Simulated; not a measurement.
# The GaAs/GaP superlattice along [001]: levels across the interface

Wanted: how the levels line up in the GaAs/GaP superlattice along [001].

Main program and level: unnamed code; DFT, LDA, plane-wave PAW, default files, scalar-relativistic.

## 1. Set-up

The cell holds 16 atoms: 8 Ga, 4 As and 4 P. Its edges and angles: a = 3.854 Å, b = 3.854 Å, c = 22.655 Å, α = 90.0°, β = 90.0°, γ = 90.0°. It derives from GaAs and GaP. How the cell was made: superlattice; lower half GaAs; upper half GaP; 8 atomic planes a side; in-plane lattice 5.4505 Å as the cubic edge; in-plane lattice (Å): 5.4505. The structure's axis is c.

## 2. Relaxation

Atoms near a foreign or missing neighbour move off the ideal sites, so they are relaxed first.

input.yaml

```yaml
crystal:
  lattice:
    - [3.8540855109, 0.0, 0.0]
    - [0.0, 3.8540855109, 0.0]
    - [0.0, 0.0, 22.65544]
  atoms:
    - { symbol: Ga, position: [0.0, 0.0, 0.0] }
    - { symbol: As, position: [0.5, 0.0, 0.0648544014] }
    - { symbol: Ga, position: [0.5, 0.5, 0.1297088028] }
    - { symbol: As, position: [0.0, 0.5, 0.1945632042] }
    - { symbol: Ga, position: [0.0, 0.0, 0.2594176057] }
    - { symbol: As, position: [0.5, 0.0, 0.3242720071] }
    - { symbol: Ga, position: [0.5, 0.5, 0.3891264085] }
    - { symbol: As, position: [0.0, 0.5, 0.4539808099] }
    - { symbol: Ga, position: [0.0, 0.0, 0.5188352113] }
    - { symbol: P, position: [0.5, 0.0, 0.5789808099] }
    - { symbol: Ga, position: [0.5, 0.5, 0.6391264085] }
    - { symbol: P, position: [0.0, 0.5, 0.6992720071] }
    - { symbol: Ga, position: [0.0, 0.0, 0.7594176057] }
    - { symbol: P, position: [0.5, 0.0, 0.8195632042] }
    - { symbol: Ga, position: [0.5, 0.5, 0.8797088028] }
    - { symbol: P, position: [0.0, 0.5, 0.9398544014] }
kpoints:
  mp_grid: { grid: [6, 6, 1] }
scf:
  occupations: { method: fermi_dirac, width: 0.02 }
  n_extra_bands: 16
hamiltonian:
  xc: lda
  pseudopotentials: { kind: paw }
output:
  forces: true
relax:
  f_tol: 0.03
  max_steps: 40
  cell: { fix: [a, b, angles] }
```

On the command line:

```console
dft run input.yaml --threads 3 --pin off --max-ram 8192MiB --backend cpu --events-out ev --progress --plain --runs-dir out
```

Numbers of over 12 decimals in the logs are rounded to 6 here.

Output:

```text
scf.n_extra_bands = 16 over 92 filled bands (N_el = 184.0): the run solves 108 bands
Engine: dft, x86_64-unknown-linux-gnu
Pseudopotentials: kind: paw
Pseudopotential: Ga, paw, valence charge 13, recommended cutoff 420 eV (normal), Ga.paw
Pseudopotential: As, paw, valence charge 15, recommended cutoff 420 eV (normal), As.paw
Pseudopotential: P, paw, valence charge 5, recommended cutoff 420 eV (normal), P.paw
Functional definition: SPW92
  exchange = slater_x
  correlation = pw_c
Crystal: 16 atoms, lattice volume = 336.523 Å³
Basis set: ecut = 420 eV, 6643 PW (Γ)
Bands: 108, of which v1, the nominal top of the filled ones, is band 92 counted from 1 (91 counted from 0)
Symmetry: 8 space group operations
Space group: P-4m2 (ITA 115), of the structure as read, at distance tolerance 7.0e-5 Å
k-points: 10 of 36
Non-local potential: Ga, projectors of the file, l = 0: 2, l = 1: 2, l = 2: 3, l = 3: 1
Non-local potential: As, projectors of the file, l = 0: 2, l = 1: 2, l = 2: 3, l = 3: 1
Non-local potential: P, projectors of the file, l = 0: 2, l = 1: 2, l = 2: 2
PAW form: soft (Blöchl's): semilocal exchange-correlation on the pseudo side does not see the compensation charge
PAW frozen core: Ga, regenerated for the run's functional, and the local potential with it (the file was generated under x = pbe(κ = 0.804, μ = 0.219515), c = pbe(β = 0.066725))
PAW frozen core: As, regenerated for the run's functional, and the local potential with it (the file was generated under x = pbe(κ = 0.804, μ = 0.219515), c = pbe(β = 0.066725))
PAW frozen core: P, regenerated for the run's functional, and the local potential with it (the file was generated under x = pbe(κ = 0.804, μ = 0.219515), c = pbe(β = 0.066725))
PAW one-centre angular grid: Ga, 590 points (default); XC on 64 Gauss nodes
PAW one-centre angular grid: As, 590 points (default); XC on 64 Gauss nodes
PAW one-centre angular grid: P, 110 points (default); XC on 64 Gauss nodes
Initial density: superposition of atomic densities (neutral atoms: chi_scale 0, normalization atom), corrected by the library's trained network
Initial wavefunctions: pseudopotential atomic-orbital guess
Functional: x = slater, c = lda
SCF iter   1: F=—  HF=-51660.034242 eV  |F-HF|=—  |Δ(HF+E_count)|=         —  Δρ=5.74e-3  dr2=1.30e-1  ethr=1.77e-3  ⟨swp⟩=7.2  Hψ=4200  notcnv=0  defer=3
preconditioner: auto → Resta (q_TF=auto, 2.467 Å⁻¹)  ε∞=4.0  [insulator: Δε(μ)=0.856 eV  Ē_g=13.915 eV  σ=0.020 eV  W_gap=1.00  n_scr=96 (ndim 8)  ℏωp=24.3 eV  f_vac=0.037  D(μ)=0.00/eV (n_scr^D=0)  ε∞_Penn≈4.0]
SCF iter   2: F=—  HF=-51659.992252 eV  |F-HF|=—  |Δ(HF+E_count)|=   4.20e-2  Δρ=3.11e-3  dr2=2.88e-2  ethr=7.09e-5  ⟨swp⟩=2.5  Hψ=1512  notcnv=0  defer=90
SCF iter   3: F=—  HF=-51659.987664 eV  |F-HF|=—  |Δ(HF+E_count)|=   4.59e-3  Δρ=1.28e-3  dr2=7.79e-3  ethr=1.57e-5  ⟨swp⟩=2.8  Hψ=1315  notcnv=0  defer=90
SCF iter   4: F=—  HF=-51659.986794 eV  |F-HF|=—  |Δ(HF+E_count)|=   8.70e-4  Δρ=3.08e-4  dr2=3.57e-4  ethr=4.24e-6  ⟨swp⟩=3.0  Hψ=1407  notcnv=0  defer=90
SCF iter   5: F=—  HF=-51659.986774 eV  |F-HF|=—  |Δ(HF+E_count)|=   2.04e-5  Δρ=1.22e-4  dr2=4.95e-5  ethr=1.94e-7  ⟨swp⟩=2.2  Hψ=1930  notcnv=0  defer=90
SCF iter   6: F=—  HF=-51659.986583 eV  |F-HF|=—  |Δ(HF+E_count)|=   1.91e-4  Δρ=4.31e-5  dr2=8.16e-6  ethr=2.69e-8  ⟨swp⟩=2.0  Hψ=2000  notcnv=0  defer=90
SCF iter   7: F=—  HF=-51659.986583 eV  |F-HF|=—  |Δ(HF+E_count)|=   2.65e-8  Δρ=1.54e-5  dr2=1.16e-6  ethr=4.43e-9  ⟨swp⟩=2.0  Hψ=1673  notcnv=0  defer=90
SCF iter   8: F=-51659.986582 eV  HF=-51659.986582 eV  |F-HF|=2.75e-9  |Δ(HF+E_count)|=   3.27e-7  Δρ=4.80e-6  dr2=7.97e-8  ethr=5.43e-11  ⟨swp⟩=4.0  Hψ=4971  notcnv=0
SCF 1 converged in 8 iterations: F = -51659.986582 eV  dr2 = 7.97e-8
  greatest PAW one-centre occupation: 0.999 electrons in one spin orbital (limit 2), on the As atom at site 5 (counted from 0), in its partial waves of l = 2
relax step   1: F+E_penalty+E_count = -51659.98658221 eV  Δ(F+E_penalty+E_count) = +0.000e0 eV  max|allowed force component| = 4.701e-2 eV/Å  Δτ_max = 0.0000 Å  P = -1.095 GPa  Ω = 336.523 Å³  fix = [a, b, alpha, beta, gamma]  reactions: a -0.057, b -0.057 GPa  (8 SCF iters, dr2 threshold 1.00e-7 eV, accepted)
Crystal: 16 atoms, lattice volume = 328.897 Å³
Basis set: ecut = 420 eV, 6465 PW (Γ)
Initial density: handed on by an earlier stage of this run
Initial wavefunctions: those handed on with the density
iter 1 solved again at ethr=9.32e-6 eV; its pass at ethr=3.10e-3 eV (dr2=1.72e-2 eV) is discarded
SCF iter   1: F=—  HF=-51660.070906 eV  |F-HF|=—  |Δ(HF+E_count)|=         —  Δρ=1.91e-3  dr2=1.72e-2  ethr=9.32e-6  ⟨swp⟩=3.8  Hψ=5452  notcnv=0
preconditioner: auto → Resta (q_TF=auto, 2.477 Å⁻¹)  ε∞=4.1  [insulator: Δε(μ)=1.089 eV  Ē_g=14.001 eV  σ=0.020 eV  W_gap=1.00  n_scr=96 (ndim 8)  ℏωp=24.6 eV  f_vac=0.020  D(μ)=0.00/eV (n_scr^D=0)  ε∞_Penn≈4.1]
SCF iter   2: F=—  HF=-51660.068121 eV  |F-HF|=—  |Δ(HF+E_count)|=   2.79e-3  Δρ=1.15e-3  dr2=4.01e-3  ethr=9.32e-6  ⟨swp⟩=3.6  Hψ=1354  notcnv=0
SCF iter   3: F=—  HF=-51660.067432 eV  |F-HF|=—  |Δ(HF+E_count)|=   6.89e-4  Δρ=4.80e-4  dr2=1.05e-3  ethr=2.18e-6  ⟨swp⟩=2.0  Hψ=1198  notcnv=0
SCF iter   4: F=—  HF=-51660.067107 eV  |F-HF|=—  |Δ(HF+E_count)|=   3.25e-4  Δρ=7.96e-5  dr2=2.52e-5  ethr=5.71e-7  ⟨swp⟩=2.1  Hψ=1395  notcnv=0
SCF iter   5: F=—  HF=-51660.067108 eV  |F-HF|=—  |Δ(HF+E_count)|=   1.15e-6  Δρ=3.89e-5  dr2=4.18e-6  ethr=1.37e-8  ⟨swp⟩=2.4  Hψ=2012  notcnv=0
SCF iter   6: F=-51660.067106 eV  HF=-51660.067106 eV  |F-HF|=3.74e-7  |Δ(HF+E_count)|=   1.57e-6  Δρ=1.55e-5  dr2=6.64e-7  ethr=8.70e-10  ⟨swp⟩=5.1  Hψ=4498  notcnv=0
SCF 2 converged in 6 iterations: F = -51660.067106 eV  dr2 = 6.64e-7
relax step   2: F+E_penalty+E_count = -51660.06710612 eV  Δ(F+E_penalty+E_count) = -8.052e-2 eV  max|allowed force component| = 3.869e-2 eV/Å  Δτ_max = 0.0202 Å  P = +0.792 GPa  Ω = 328.897 Å³  energy of the carried Pulay correction = +1.806e-3 eV  fix = [a, b, alpha, beta, gamma]  reactions: a +1.230, b +1.230 GPa  (6 SCF iters, dr2 threshold 1.60e-6 eV, accepted)
Crystal: 16 atoms, lattice volume = 328.666 Å³
iter 1 solved again at ethr=3.26e-7 eV; its pass at ethr=3.10e-3 eV (dr2=5.99e-4 eV) is discarded
SCF iter   1: F=—  HF=-51660.067889 eV  |F-HF|=—  |Δ(HF+E_count)|=         —  Δρ=6.48e-4  dr2=6.37e-4  ethr=3.26e-7  ⟨swp⟩=3.9  Hψ=4776  notcnv=0
preconditioner: auto → Resta (q_TF=auto, 2.477 Å⁻¹)  ε∞=4.1  [insulator: Δε(μ)=1.106 eV  Ē_g=14.003 eV  σ=0.020 eV  W_gap=1.00  n_scr=96 (ndim 8)  ℏωp=24.6 eV  f_vac=0.024  D(μ)=0.00/eV (n_scr^D=0)  ε∞_Penn≈4.1]
SCF iter   2: F=—  HF=-51660.067783 eV  |F-HF|=—  |Δ(HF+E_count)|=   1.06e-4  Δρ=3.27e-4  dr2=1.68e-4  ethr=3.26e-7  ⟨swp⟩=1.5  Hψ=1109  notcnv=0
SCF iter   3: F=—  HF=-51660.067761 eV  |F-HF|=—  |Δ(HF+E_count)|=   2.20e-5  Δρ=9.42e-5  dr2=6.28e-5  ethr=9.14e-8  ⟨swp⟩=2.3  Hψ=1567  notcnv=0
SCF iter   4: F=—  HF=-51660.067566 eV  |F-HF|=—  |Δ(HF+E_count)|=   1.95e-4  Δρ=1.70e-5  dr2=2.22e-6  ethr=3.41e-8  ⟨swp⟩=2.0  Hψ=1203  notcnv=0
SCF iter   5: F=—  HF=-51660.067566 eV  |F-HF|=—  |Δ(HF+E_count)|=   2.29e-7  Δρ=6.53e-6  dr2=3.18e-7  ethr=1.21e-9  ⟨swp⟩=2.6  Hψ=2016  notcnv=0
SCF iter   6: F=-51660.067566 eV  HF=-51660.067566 eV  |F-HF|=1.17e-8  |Δ(HF+E_count)|=   4.44e-8  Δρ=2.37e-6  dr2=1.62e-8  ethr=5.08e-11  ⟨swp⟩=5.1  Hψ=4043  notcnv=0
SCF 3 converged in 6 iterations: F = -51660.067566 eV  dr2 = 1.62e-8
relax step   3: F+E_penalty+E_count = -51660.06756558 eV  Δ(F+E_penalty+E_count) = -4.595e-4 eV  max|allowed force component| = 3.136e-3 eV/Å  Δτ_max = 0.0101 Å  P = +0.851 GPa  Ω = 328.666 Å³  energy of the carried Pulay correction = +1.862e-3 eV  fix = [a, b, alpha, beta, gamma]  reactions: a +1.274, b +1.274 GPa  (6 SCF iters, dr2 threshold 9.36e-8 eV, accepted)
Initial wavefunctions: pseudopotential atomic-orbital guess (no wavefunctions were taken with the density)
iter 1 solved again at ethr=8.90e-7 eV; its pass at ethr=3.10e-3 eV (dr2=1.64e-3 eV) is discarded
SCF iter   1: F=—  HF=-51660.066019 eV  |F-HF|=—  |Δ(HF+E_count)|=         —  Δρ=2.87e-5  dr2=5.92e-7  ethr=8.90e-7  ⟨swp⟩=3.4  Hψ=6783  notcnv=0
eigensolver tolerance schedule: the retry pair's looser diagonalisation over-reported the residual by 2765.62 of it (diagonalisation noise at 3.87 of the residual, at the tolerance the schedule requests for it); recorded, not acted on — ethr = c·dr2/N_el stays at c = 1.0e-1
preconditioner: auto → Resta (q_TF=auto, 2.477 Å⁻¹)  ε∞=4.1  [insulator: Δε(μ)=1.105 eV  Ē_g=14.003 eV  σ=0.020 eV  W_gap=1.00  n_scr=96 (ndim 8)  ℏωp=24.6 eV  f_vac=0.025  D(μ)=0.00/eV (n_scr^D=0)  ε∞_Penn≈4.1]
SCF iter   2: F=—  HF=-51660.065842 eV  |F-HF|=—  |Δ(HF+E_count)|=   1.76e-4  Δρ=1.94e-5  dr2=4.28e-7  ethr=3.22e-10  ⟨swp⟩=3.7  Hψ=2753  notcnv=0
SCF iter   3: F=—  HF=-51660.065842 eV  |F-HF|=—  |Δ(HF+E_count)|=   5.40e-8  Δρ=5.01e-6  dr2=3.09e-8  ethr=2.32e-10  ⟨swp⟩=2.0  Hψ=1608  notcnv=0
SCF iter   4: F=—  HF=-51660.065842 eV  |F-HF|=—  |Δ(HF+E_count)|=   2.68e-8  Δρ=9.05e-7  dr2=4.95e-9  ethr=1.68e-11  ⟨swp⟩=2.0  Hψ=2018  notcnv=0
SCF iter   5: F=—  HF=-51660.065842 eV  |F-HF|=—  |Δ(HF+E_count)|=  9.17e-10  Δρ=4.07e-7  dr2=3.61e-10  ethr=2.69e-12  ⟨swp⟩=2.2  Hψ=1765  notcnv=0
SCF iter   6: F=-51660.065842 eV  HF=-51660.065842 eV  |F-HF|=1.02e-10  |Δ(HF+E_count)|=  5.09e-10  Δρ=1.64e-7  dr2=1.26e-10  ethr=1.00e-12  ⟨swp⟩=4.7  Hψ=3906  notcnv=0
SCF 4 converged in 6 iterations: F = -51660.065842 eV  dr2 = 1.26e-10
relax step   4: F+E_penalty+E_count = -51660.06584234 eV  Δ(F+E_penalty+E_count) = +1.723e-3 eV  max|allowed force component| = 3.119e-3 eV/Å  Δτ_max = 0.0000 Å  P = +0.849 GPa  Ω = 328.666 Å³  fix = [a, b, alpha, beta, gamma]  reactions: a +1.274, b +1.274 GPa  stress off target by 2.47e-4 GPa on what of the cell is left free  SCF on the basis re-selected at this cell (its energy is not comparable with the rows above)  (6 SCF iters)
basis re-selected at this cell: Δ(F+E_penalty+E_count) = +1.723e-3 eV, ΔP = -0.002 GPa vs the last step (what re-selecting the basis moved, of the pressure what is left beyond the Pulay correction that the steps carried, after the strain that the cell walked since its last selection, with what the two solves' SCF thresholds leave and, on support functions, any second-order correction that the steps lacked; it is no measure of the basis error at this ecutwfc). The dense FFT grid was sized anew with the basis: this SCF ran on 27×27×150 points, the steps before it on 27×27×160, so part of this shift can come from that change (see relax.cell in the input reference). [rest of the remark cut]
SCF converged after 6 iterations
Free energy (F): -51660.065842 eV
Harris-Foulkes:  -51660.065842 eV  (|F-HF|=1.02e-10)
Internal energy: -51660.065842 eV  (E = F + TS)
E sigma→0 (E₀):  -51660.065842 eV
Fermi energy:    8.602346 eV
--- Per-component energies (eV) ---
  E_band       = -1476.808154
  E_kinetic    = 1637.013845
  E_local      = -30792.759634  (includes V_loc(G=0)·N_el)
  E_nonlocal   = 893.957852
  E_hartree    = 15130.019437
  E_xc         = -1117.159021
  E_vxc        = -1038.633441  (∫ρ·V_xc dr)
  E_paw        = -24477.740300  (= ΣΔE_a)
  E_vpaw       = -2436.425320  (= ΣTr[D̂ρ^β])
  E_aug_tail   = -0.000996  (compensation charges beyond the density's cutoff)
  E_ewald      = -12955.995190
  E_core_change = 22.598165  (= ΣΔE_core)
  E_smearing   = -0.000000  (= −TS)
  E_closure    = -0.000000  (closes the sum)
  Σ components = -51660.065842   (vs F -51660.065842, Δ=0.00e0)
--- Forces (eV/Å), atoms counted from 1 ---
  atom   1  Ga    -0.00000000     0.00000000     0.00049196
  atom   2  As     0.00000000     0.00000000     0.00268491
  atom   3  Ga    -0.00000000     0.00000000    -0.00097089
  atom   4  As     0.00000000     0.00000000    -0.00041514
  atom   5  Ga    -0.00000000     0.00000000     0.00000000
  atom   6  As     0.00000000     0.00000000     0.00041514
  atom   7  Ga    -0.00000000     0.00000000     0.00097089
  atom   8  As     0.00000000     0.00000000    -0.00268491
  atom   9  Ga    -0.00000000     0.00000000    -0.00049196
  atom  10  P      0.00000000     0.00000000    -0.00311888
  atom  11  Ga    -0.00000000     0.00000000     0.00096498
  atom  12  P      0.00000000     0.00000000    -0.00004253
  atom  13  Ga    -0.00000000     0.00000000     0.00000000
  atom  14  P      0.00000000     0.00000000     0.00004253
  atom  15  Ga    -0.00000000     0.00000000    -0.00096498
  atom  16  P      0.00000000     0.00000000     0.00311888
  max |Σ_I F_I| component: 1.36e-16 eV/Å
--- Stress (GPa, compression-positive) ---
        1.273581       0.000000       0.000000
        0.000000       1.273581       0.000000
        0.000000       0.000000      -0.000247
  P = ⅓ Tr σ = 0.8490 GPa (8.490 kbar)
--- Relaxed structure (3 steps of the walk, 3 accepted, 1 SCFs on fresh bases) ---
  F+E_penalty+E_count = -51660.06584234 eV   max|allowed force component| = 3.119e-3 eV/Å   (the final SCF, on the basis selected at the relaxed cell)
  cell:  # Å, volume = 328.6662 Å³
    - [3.8540855109, 0.0, 0]
    - [0.0, 3.8540855109, 0.0]
    - [0, 0.0, 22.126481]
  atoms:
    - { symbol: Ga, position: [0, 0.0, 0.00044926] }
    - { symbol: As, position: [0.5, 0.0, 0.065222] }
    - { symbol: Ga, position: [0.5, 0.5, 0.129897] }
    - { symbol: As, position: [0, 0.5, 0.194658] }
    - { symbol: Ga, position: [0, 0.0, 0.259418] }
    - { symbol: As, position: [0.5, 0.0, 0.324177] }
    - { symbol: Ga, position: [0.5, 0.5, 0.388939] }
    - { symbol: As, position: [0, 0.5, 0.453613] }
    - { symbol: Ga, position: [0, 0.0, 0.518386] }
    - { symbol: P, position: [0.5, 0.0, 0.578616] }
    - { symbol: Ga, position: [0.5, 0.5, 0.638936] }
    - { symbol: P, position: [0, 0.5, 0.699174] }
    - { symbol: Ga, position: [0, 0.0, 0.759418] }
    - { symbol: P, position: [0.5, 0.0, 0.819661] }
    - { symbol: Ga, position: [0.5, 0.5, 0.879899] }
    - { symbol: P, position: [0, 0.5, 0.940219] }
```

Run time: 60 s. Hardware: 3 threads of Intel Xeon at 2.80GHz (Skylake/Cascade Lake), shared host; peak memory 0.96 GiB.

Step by step:

| step | energy less that of the first step (eV) | largest force component (eV/Å) | pressure (GPa) | volume (Å³) |
| --- | --- | --- | --- | --- |
| 1 | 0.0000 | 0.0470 | -1.10 | 336.52 |
| 2 | -0.0805 | 0.0387 | 0.79 | 328.90 |
| 3 | -0.0810 | 0.0031 | 0.85 | 328.67 |
| 4* | -0.0793 | 0.0031 | 0.85 | 328.67 |

Relaxation steps marked * repeat the geometry before them on a plane-wave basis chosen anew for their cell, so energy and pressure can jump there.

The run keeps the 8 symmetry operations that it works with, so distortions that break them were not tested.

| cell as run | before | after | change |
| --- | --- | --- | --- |
| a (Å) | 3.854 | 3.854 | +0.0 % |
| b (Å) | 3.854 | 3.854 | +0.0 % |
| c (Å) | 22.655 | 22.126 | -2.3 % |
| volume (Å³/atom) | 21.03 | 20.54 | -2.3 % |

Numbers from this step:

- free energy: -51660.0658 eV
- Fermi energy: 8.602 eV
- gap by band count: 1.105 eV
- symmetry operations: 8
- pressure: 0.8490 GPa

The relaxation ends with a largest force component of 0.0031 eV/Å.

(Part 1 of 3 ends here.)

[Logs are printed without paths, hosts, clocks, repeated set-up lines and the standing remarks that a program may print on its own settings, such as how far it seeks lower states.]

[Hosts, paths, dates, database ids (printed as entryN), source tags and the programs' standing remarks are cut or masked in the printed files.]

[Maps of the electrostatic potential energy from the program leave out the sawtooth potential of an applied field or a dipole correction, so their vacuum need not be flat; work functions include it.]
